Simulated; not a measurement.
# Polarisability and absorbance of two-dimensional PdS2 (model structure), part 2 of 2

Wanted: the polarisability per area and the absorbance of a PdS2 (model structure) sheet. The cell was made here by substitution or stacking, whether or not such a phase is known.

DFT, PBE, plane-wave PAW, default files, scalar-relativistic, independent-particle optical response without local fields.

So far. Step 3 (Ground state and bands): There is a gap, 1.25 eV on the path, so no carriers' term is needed.

### 4. Spectrum

With the density converged, the vertical transitions are summed over the zone.

This step: DFT, PBE, plane-wave PAW, default files, scalar-relativistic, independent-particle optical response without local fields.

input.yaml reads:

```yaml
crystal:
  lattice:
    - [3.5523495033, 5.9e-09, 0.0]
    - [1.7761747465, 3.076424916, 0.0]
    - [0.0, 0.0, 17.48]
  atoms:
    - { symbol: Pd, position: [0.3333333333, 0.3333333333, 0.5] }
    - { symbol: S, position: [0.0, 0.0, 0.5709787836] }
    - { symbol: S, position: [0.6666666667, 0.6666666667, 0.4290212164] }
kpoints:
  mp_grid: { grid: [9, 9, 1] }
scf:
  occupations: { method: fixed }
hamiltonian:
  xc: pbe
  pseudopotentials: { kind: paw }
output:
  optics:
    e_range: [0, 10]
    de: 0.05
    sigma: 0.1
    nscf_kmesh: { grid: [15, 15, 1] }
    bands: { spectra_wanted_up_to: 10 }
```

The run is started by

```
$ dft run input.yaml --threads 4 --pin off --max-ram 8192MiB --backend cpu --events-out ev --progress --plain --runs-dir out
```

Numbers of over 12 decimals in the logs are rounded to 6 here.

What it wrote:

```text
[...]
Crystal: 3 atoms, lattice volume = 191.031 Å³
Basis set: ecut = 420 eV, 3689 PW (Γ)
Bands: 19, of which v1, the nominal top of the filled ones, is band 15 counted from 1 (14 counted from 0)
Symmetry: 12 space group operations
[...]
k-points: 12 of 81
[...]
SCF iter   1: F=—  HF=-8777.510590 eV  |F-HF|=—  |Δ(HF+E_count)|=         —  Δρ=1.74e-3  dr2=4.15e-3  ethr=1.77e-3  ⟨swp⟩=5.0  Hψ=1118  notcnv=0  defer=24
[...]
SCF iter  10: F=-8777.510385 eV  HF=-8777.510385 eV  |F-HF|=1.82e-12  |Δ(HF+E_count)|=  7.28e-12  Δρ=1.59e-8  dr2=7.17e-13  ethr=1.00e-12  ⟨swp⟩=8.6  Hψ=1118  notcnv=0
SCF 1 converged in 10 iterations: F = -8777.510385 eV  dr2 = 7.17e-13
[...]
output.optics: what the bands over the 35 summed would add to eps1, eps2 and the energy-loss function is held between a lower and an upper bound (11 Lanczos steps). eps1, eps2 and their loss function (loss_summed_bands) are given on every row as the summed bands alone make them. Along an axis, on a row where the two bounds hold the loss function to about 1 % of the greater of itself and 0.5 % of |1/eps|, its cell (loss_completed) is given, with the completed eps1 and eps2 that it is formed of (a cell that is left empty reads nan in the table and null in the record). The two bounds hold it so along every axis on all 201 rows up to 10.000 eV. [rest of the remark cut]
SCF converged after 10 iterations
Free energy (F): -8777.510385 eV
[...]
Internal energy: -8777.510385 eV  (E = F + TS)
E sigma→0 (E₀):  -8777.510385 eV
Fermi energy:    -1.930533 eV
[...]
--- Band table (eV; the first three rows and the last of 12) ---
  k-point 0: bands = [... 11 lower, -2.8211, -2.4474, -1.9305, -1.9305, 0.6398, 0.6398, 3.6860, 4.0487]
  k-point 1: bands = [... 11 lower, -3.1294, -2.2484, -2.0538, -1.9524, 0.0559, 0.4992, 3.9538, 4.2581]
  k-point 2: bands = [... 11 lower, -3.6565, -2.4069, -2.1924, -2.0335, -0.6806, 0.3295, 4.5220, 4.7480]
  k-point 11: bands = [... 11 lower, -4.4911, -3.9518, -2.9529, -2.9529, -0.3377, -0.3377, 5.8673, 7.0948]
```

It took 5.2 s on 4 threads of AMD EPYC 9R45, shared host; peak memory 0.94 GiB; 19 s of CPU time.

This step gave:

| Property | Result |
| --- | --- |
| static polarisability along x | 9.257 Å |
| onset (0.5 % absorbance, or the direct gap if higher) | 1.403 eV |
| strongest absorbance peak | 1.716 eV |
| peak absorbance | 19.15 % |
| least direct gap on the mesh | 1.403 eV |
| bands summed | 35 |
| spectra valid up to | 13.99 eV |
| program's estimate of the k-sum error in Im epsilon | 0.12 % |
| electrons in the f-sum | 15.18 |

The absorbance of the free sheet, E ∥ x or y has structure finer than the step of the table below, so its rows give means over 0.25 eV, whole bins alone (the curve runs from 0 to 10 eV). Peaks (eV: height): 1.700: 19.1, 2.450: 16.4, 3.300: 12.8, 4.850: 5.89, 5.550: 4.98, 7.750: 11.2, 8.500: 13.7.

The absorbance of the free sheet, E ∥ x or y by photon energy; means over each step:

| photon energy (eV) | absorbance of the free sheet, E ∥ x or y (%) |
| --- | --- |
| 1.00 | 0.00177 |
| 1.25 | 2.36 |
| 1.50 | 13.7 |
| 1.75 | 18.4 |
| 2.00 | 13.9 |
| 2.25 | 12.8 |
| 2.50 | 15.4 |
| 2.75 | 11.7 |
| 3.00 | 9.39 |
| 3.25 | 11.6 |
| 3.50 | 9.10 |
| 3.75 | 6.10 |
| 4.00 | 4.62 |
| 4.25 | 3.45 |
| 4.50 | 3.29 |
| 4.75 | 5.02 |
| 5.00 | 3.43 |
| 5.25 | 3.33 |
| 5.50 | 4.76 |
| 5.75 | 3.77 |
| 6.00 | 2.87 |
| 6.25 | 3.20 |
| 6.50 | 3.57 |
| 6.75 | 4.11 |
| 7.00 | 5.16 |
| 7.25 | 5.94 |
| 7.50 | 7.50 |
| 7.75 | 10.3 |
| 8.00 | 8.58 |
| 8.25 | 10.7 |
| 8.50 | 13.3 |
| 8.75 | 12.2 |
| 9.00 | 10.2 |
| 9.25 | 7.29 |
| 9.50 | 5.66 |
| 9.75 | 6.49 |

The Im polarisability per area, E ∥ x or y has structure finer than the step of the table below, so its rows give means over 0.25 eV, whole bins alone (the curve runs from 0 to 10 eV). Peaks (eV: height): 1.650: 22.2, 2.400: 12.9.

The Im polarisability per area, E ∥ x or y by photon energy; means over each step:

photon energy (eV), Im polarisability per area, E ∥ x or y (Å) and a bar:
```
     0.75        0.0 
     1.00        0.0 
     1.25        3.0 ####
     1.50       16.9 #########################
     1.75       20.6 ##############################
     2.00       12.9 ###################
     2.25       10.3 ###############
     2.50       11.6 #################
     2.75        7.6 ###########
     3.00        5.4 ########
     3.25        6.4 #########
     3.50        4.5 #######
     3.75        2.7 ####
     4.00        1.9 ###
     4.25        1.3 ##
     4.50        1.2 ##
     4.75        1.7 ###
     5.00        1.1 ##
     5.25        1.0 ##
     5.50        1.4 ##
     5.75        1.1 ##
     6.00        0.8 #
     6.25        0.8 #
     6.50        0.9 #
     6.75        1.0 #
     7.00        1.2 ##
     7.25        1.4 ##
     7.50        1.7 ##
     7.75        2.3 ###
     8.00        1.8 ###
     8.25        2.3 ###
     8.50        2.9 ####
     8.75        2.5 ####
     9.00        2.0 ###
     9.25        1.3 ##
     9.50        1.0 #
     9.75        1.1 ##
```

Re polarisability per area, E ∥ x or y against photon energy:

| photon energy (eV) | Re polarisability per area, E ∥ x or y (Å) |
| --- | --- |
| 0.00 | 9.26 |
| 0.25 | 9.41 |
| 0.50 | 9.89 |
| 0.75 | 10.9 |
| 1.00 | 13.0 |
| 1.25 | 20.0 |
| 1.50 | 18.5 |
| 1.75 | 4.23 |
| 2.00 | -1.49 |
| 2.25 | 1.69 |
| 2.50 | -2.65 |
| 2.75 | -4.07 |
| 3.00 | -2.44 |
| 3.25 | -1.94 |
| 3.50 | -3.95 |
| 3.75 | -3.08 |
| 4.00 | -2.72 |
| 4.25 | -1.90 |
| 4.50 | -0.924 |
| 4.75 | -0.581 |
| 5.00 | -1.22 |
| 5.25 | -0.154 |
| 5.50 | -0.272 |
| 5.75 | -0.517 |
| 6.00 | -0.305 |
| 6.25 | 0.536 |
| 6.50 | 0.263 |
| 6.75 | 0.712 |
| 7.00 | 0.763 |
| 7.25 | 0.931 |
| 7.50 | 1.12 |
| 7.75 | 0.770 |
| 8.00 | 0.471 |
| 8.25 | 0.759 |
| 8.50 | 0.0989 |
| 8.75 | -0.660 |
| 9.00 | -1.03 |
| 9.25 | -0.932 |
| 9.50 | -0.451 |
| 9.75 | 7.0e-4 |
| 10.00 | 0.0843 |

### 5. Static response with local fields

A static field by perturbation theory: the induced potential is included, and the Born charges come with it.

This step: DFT, PBE, plane-wave PAW, default files, scalar-relativistic, static field response by perturbation theory with local fields.

input.yaml, the sections that differ from step 4:

```yaml
crystal:
  lattice:
    - [3.5523495033, 5.9e-09, 0.0]
    - [1.7761747465, 3.076424916, 0.0]
    - [0.0, 0.0, 17.48]
  atoms:
    - { symbol: Pd, position: [0.3333333333, 0.3333333333, 0.5] }
    - { symbol: S, position: [0.0, 0.0, 0.5709787836] }
    - { symbol: S, position: [0.6666666667, 0.6666666667, 0.4290212164] }
  periodic: [true, true, false]
dielectric: {}
# kpoints, scf, hamiltonian: as in step 4
# output: removed
```

What it wrote:

```text
[...]
Warning: crystal.symmetry: narrowed to the stabiliser of the run's FFT grids — unitary ops 12 → 6. A dielectric: run reduces its k-points by its symmetry operations and, unless it solves one direction alone, fills in the field directions that it does not solve by them, which is exact only for operations that map its FFT grids onto themselves: under any other, a row that it fills in would bear another direction's share of the grids' error, or an atom's Born charges a like atom's. Excluded: 6 operations. The run can therefore solve more perturbations, solve them on more k-points, or both, and cost more. [rest of the remark cut]
[...]
Crystal: 3 atoms, lattice volume = 314.336 Å³
Basis set: ecut = 420 eV, 6103 PW (Γ), exchange–correlation on 48×48×400 points (8 copies of the dense FFT grid, shifted against one another)
Bands: 19, of which v1, the nominal top of the filled ones, is band 15 counted from 1 (14 counted from 0)
Symmetry: 12 space group operations
k-points: 25 of 81 (irreducible under 2 space group operations, time reversal used)
[...]
SCF iter   1: F=—  HF=-8777.509245 eV  |F-HF|=—  |Δ(HF+E_count)|=         —  Δρ=1.36e-3  dr2=3.73e-3  ethr=1.77e-3  ⟨swp⟩=7.5  Hψ=3091  notcnv=0  defer=50
[...]
SCF iter   9: F=-8777.510431 eV  HF=-8777.510431 eV  |F-HF|=3.64e-12  |Δ(HF+E_count)|=   1.91e-9  Δρ=4.60e-8  dr2=4.36e-12  ethr=1.00e-12  ⟨swp⟩=17.0  Hψ=3318  notcnv=0
SCF 1 converged in 9 iterations: F = -8777.510431 eV  dr2 = 4.36e-12
[...]
DFPT response loops at Γ: preconditioner auto → none (the input reference at scf.mixing.eps_inf says where Resta's filter doesn't serve); β = 0.50; Broyden in place of MSR1
── the response to a field inside a basis, on 12×12×1 k-points: an SCF that follows is theirs, and a resumed run solves both again ──
Bands: 16, of which v1, the nominal top of the filled ones, is band 15 counted from 1 (14 counted from 0)
k-points: 42 of 144 (irreducible under 2 space group operations, time reversal used)
[...]
Eigensolver: Dense (42 Hₖ)
SCF iter   1: F=—  HF=-8777.504987 eV  |F-HF|=—  |Δ(HF+E_count)|=         —  Δρ=1.10e-4  dr2=8.05e-6  ethr=1.00e-1
[...]
SCF iter   4: F=-8777.504990 eV  HF=-8777.504990 eV  |F-HF|=1.00e-10  |Δ(HF+E_count)|=   2.13e-6  Δρ=5.36e-6  dr2=4.36e-8  ethr=1.14e-8
SCF 1 converged in 4 iterations: F = -8777.504990 eV  dr2 = 4.36e-8
[...]
SCF converged after 9 iterations
Free energy (F): -8777.510431 eV
[...]
Internal energy: -8777.510431 eV  (E = F + TS)
E sigma→0 (E₀):  -8777.510431 eV
Fermi energy:    -6.359747 eV
[...]
--- Band table (eV; the first three rows and the last of 25) ---
  k-point 0: bands = [... 11 lower, -7.2504, -6.8766, -6.3597, -6.3597, -3.7894, -3.7894, -0.7188, -0.4367]
  k-point 1: bands = [... 11 lower, -7.5586, -6.6776, -6.4831, -6.3816, -4.3733, -3.9300, -0.4442, -0.2346]
  k-point 2: bands = [... 11 lower, -8.0857, -6.8361, -6.6216, -6.4627, -5.1098, -4.0997, 0.1084, 0.2901]
  k-point 24: bands = [... 11 lower, -8.7390, -8.4081, -7.6107, -7.0894, -4.8667, -4.4546, 1.1295, 1.8973]
--- Dielectric response (ions clamped): 3 representative field directions + reference, inside a basis on a mesh of 144 k-points (Σ response iterations 15) ---
  ε∞ (high-frequency dielectric tensor):
        4.641403     0.000000    -0.000000
        0.000000     4.641403    -0.000000
       -0.000000    -0.000000     1.156437
  α∞ (the layer's polarisability for a field applied outside it; Å, Gaussian; ε∞ is over the cell's 28.763 Å):
        8.334711     0.000000    -0.000000
        0.000000     8.334711    -0.000000
       -0.000000    -0.000000     0.358064
  Born effective charges Z* (e; rows j = field, columns β = displacement):
    site 0:
         3.04017    0.00000   -0.00000
        -0.00000    3.04017   -0.00000
        -0.00000   -0.00000    0.01284
    site 1:
        -1.52009   -0.00000    0.00000
        -0.00000   -1.52009    0.00000
         0.00000    0.00000   -0.00642
    site 2:
        -1.52009   -0.00000    0.00000
         0.00000   -1.52009    0.00000
         0.00000    0.00000   -0.00642
  Z* charge neutrality: 1.635e-3 e pre-enforcement
  solved inside a basis spanned on kpoints, on 12×12×1 k-points, its susceptibility summed on 16×16×1: ε∞ is read to err by 1.8e-2, Z* by 2.0e-2 e (field_mesh: kpoints solves on kpoints); Z* is corrected for what the basis lacks
```

Run time: 13 s. Hardware: 4 threads; peak memory 1.2 GiB.

Numbers from this step:

| Property | Result |
| --- | --- |
| static polarisability along x | 8.335 Å |

Polarisability per area with local fields (Å):

```
8.33 0.00 0.00
0.00 8.33 0.00
0.00 0.00 0.36
```

Diagonal elements. Born, by row:

| atom | Z*xx (e) | Z*yy (e) | Z*zz (e) |
| --- | --- | --- | --- |
| Pd1 | 3.04 | 3.04 | 0.013 |
| S2 | -1.52 | -1.52 | -0.006 |
| S3 | -1.52 | -1.52 | -0.006 |

The principal values of the polarisability per area with local fields are 0.36, 8.33 and 8.33 Å.

### 6. What came out

| Item | Value |
| --- | --- |
| gap on the path | 1.25 eV |
| least direct gap on the path | 1.35 eV |
| static polarisability along x | 9.26 Å |
| onset (0.5 % absorbance, or the direct gap if higher) | 1.40 eV |
| strongest absorbance peak | 1.72 eV |
| peak absorbance | 19.1 % |
| static polarisability along x (static response with local fields) | 8.33 Å |

**Reading.** At this level (PBE, independent particles) the PdS2 sheet has a static in-plane polarisability of 9.26 Å (8.33 Å with local fields) and absorbs 12.0 % of green light at normal incidence. The gap is indirect (1.25 eV), so absorption without phonons can begin only at the direct gap of 1.35 eV. Lines 0.1 eV wide carry a tail of absorption under the direct gap, past the threshold already at 1.22 eV. In the base run the highest peak of the absorbance is 19.1 % of normally incident light, at 1.72 eV (E ∥ x, up to 10 eV). With local fields and the functional's kernel the static response is 8.33 against 9.26 for independent particles (-10 %). In the base spectrum excitons and phonon-assisted transitions are missing, and so are local fields; PBE gaps are as a rule too small, which pulls the onset down and the polarisability up. In the base run ε includes the program's bounded estimate of what the bands above those summed add. In the base run the cell is 17.5 Å high, and the in-plane polarisability is (ε − 1) times that height over 4π; a run in another cell uses its own height.

[Logs are printed without paths, hosts, clocks, repeated set-up lines and the standing remarks that a program may print on its own settings, such as how far it seeks lower states.]

[Hosts, paths, dates, database ids (printed as entryN), source tags and the programs' standing remarks are cut or masked in the printed files.]
